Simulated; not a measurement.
# ZrO2 (tetragonal): which axis gives way under pressure?

Cell and atoms of tetragonal ZrO2 are relaxed at set pressures, to see how each axis shrinks. The phase is followed to these pressures whether or not it stays the stable one.

Calculated with an electronic-structure code, PBEsol, PAW files of the set soft_1, cutoff 600 eV, Fermi–Dirac smearing 0.02 eV, k-mesh 8×8×6, no spin polarisation, no spin-orbit coupling.

Reference cell, relaxed at zero pressure with PBEsol (P4_2/nmc): a = 3.5844 Å, b = 3.5844 Å, c = 5.1785 Å, α = 90.00°, β = 90.00°, γ = 90.00°.

```
atom       x       y       z
  Zr  0.0000  0.0000  0.0000
  Zr  0.5000  0.5000  0.5000
   O  0.0000  0.5000  0.2012
   O  0.0000  0.5000  0.7012
   O  0.5000  0.0000  0.2988
   O  0.5000  0.0000  0.7988
```

```
P (GPa)   a (Å)   c (Å)     c/a
  −4.00  3.6053  5.2394  1.4532
   0.00  3.5844  5.1785  1.4447
  10.00  3.5394  5.0650  1.4310
  14.99  3.5197  5.0206  1.4264
  19.99  3.5013  4.9816  1.4228
  30.00  3.4681  4.9157  1.4174
```

**Question.** Give the linear compressibility of each axis at zero pressure, and the edges at 5.00 GPa, a row left out above.

Least squares with l = l0 + l1 P + l2 P² gives for a: l0 = 3.5850 Å, l1 = −4.842e−3 Å/GPa, l2 = 3.18e−5 Å/GPa², so β = −l1/l0 = 1.351 × 10⁻³ GPa⁻¹ and the withheld edge is 3.5615 Å. The run itself gives 3.5608 Å, so the estimate misses by 0.0007 Å; the fitted rows themselves lie up to 0.0006 Å off the law.

Least squares with l = l0 + l1 P + l2 P² gives for c: l0 = 5.1824 Å, l1 = −1.289e−2 Å/GPa, l2 = 1.35e−4 Å/GPa², so β = −l1/l0 = 2.488 × 10⁻³ GPa⁻¹ and the withheld edge is 5.1213 Å. The run itself gives 5.1166 Å, so the estimate misses by 0.0047 Å; the fitted rows themselves lie up to 0.0039 Å off the law.

The compressibilities add to the volume compressibility, 2β_a + β_c = 5.189 × 10⁻³ GPa⁻¹, or B0 ≈ 193 GPa; a parabola over so wide a range errs a few per cent to the stiff side. The c axis is the softest, 1.8 times as compressible as a.

Measured cost of this study's runs, whether or not they are used above (PBEsol, ZrO2, 6 atoms, k-mesh 8×8×6, cutoff 600 eV), all on 4 threads of Arm Neoverse V1, shared host:

| run | runs | wall time |
| --- | --- | --- |
| cell relaxation | 1 | 20 s |
| cell relaxation and bands | 7 | 12 to 29 s each |

[Logs are printed without paths, hosts, clocks, repeated set-up lines and the standing remarks that a program may print on its own settings, such as how far it seeks lower states.]
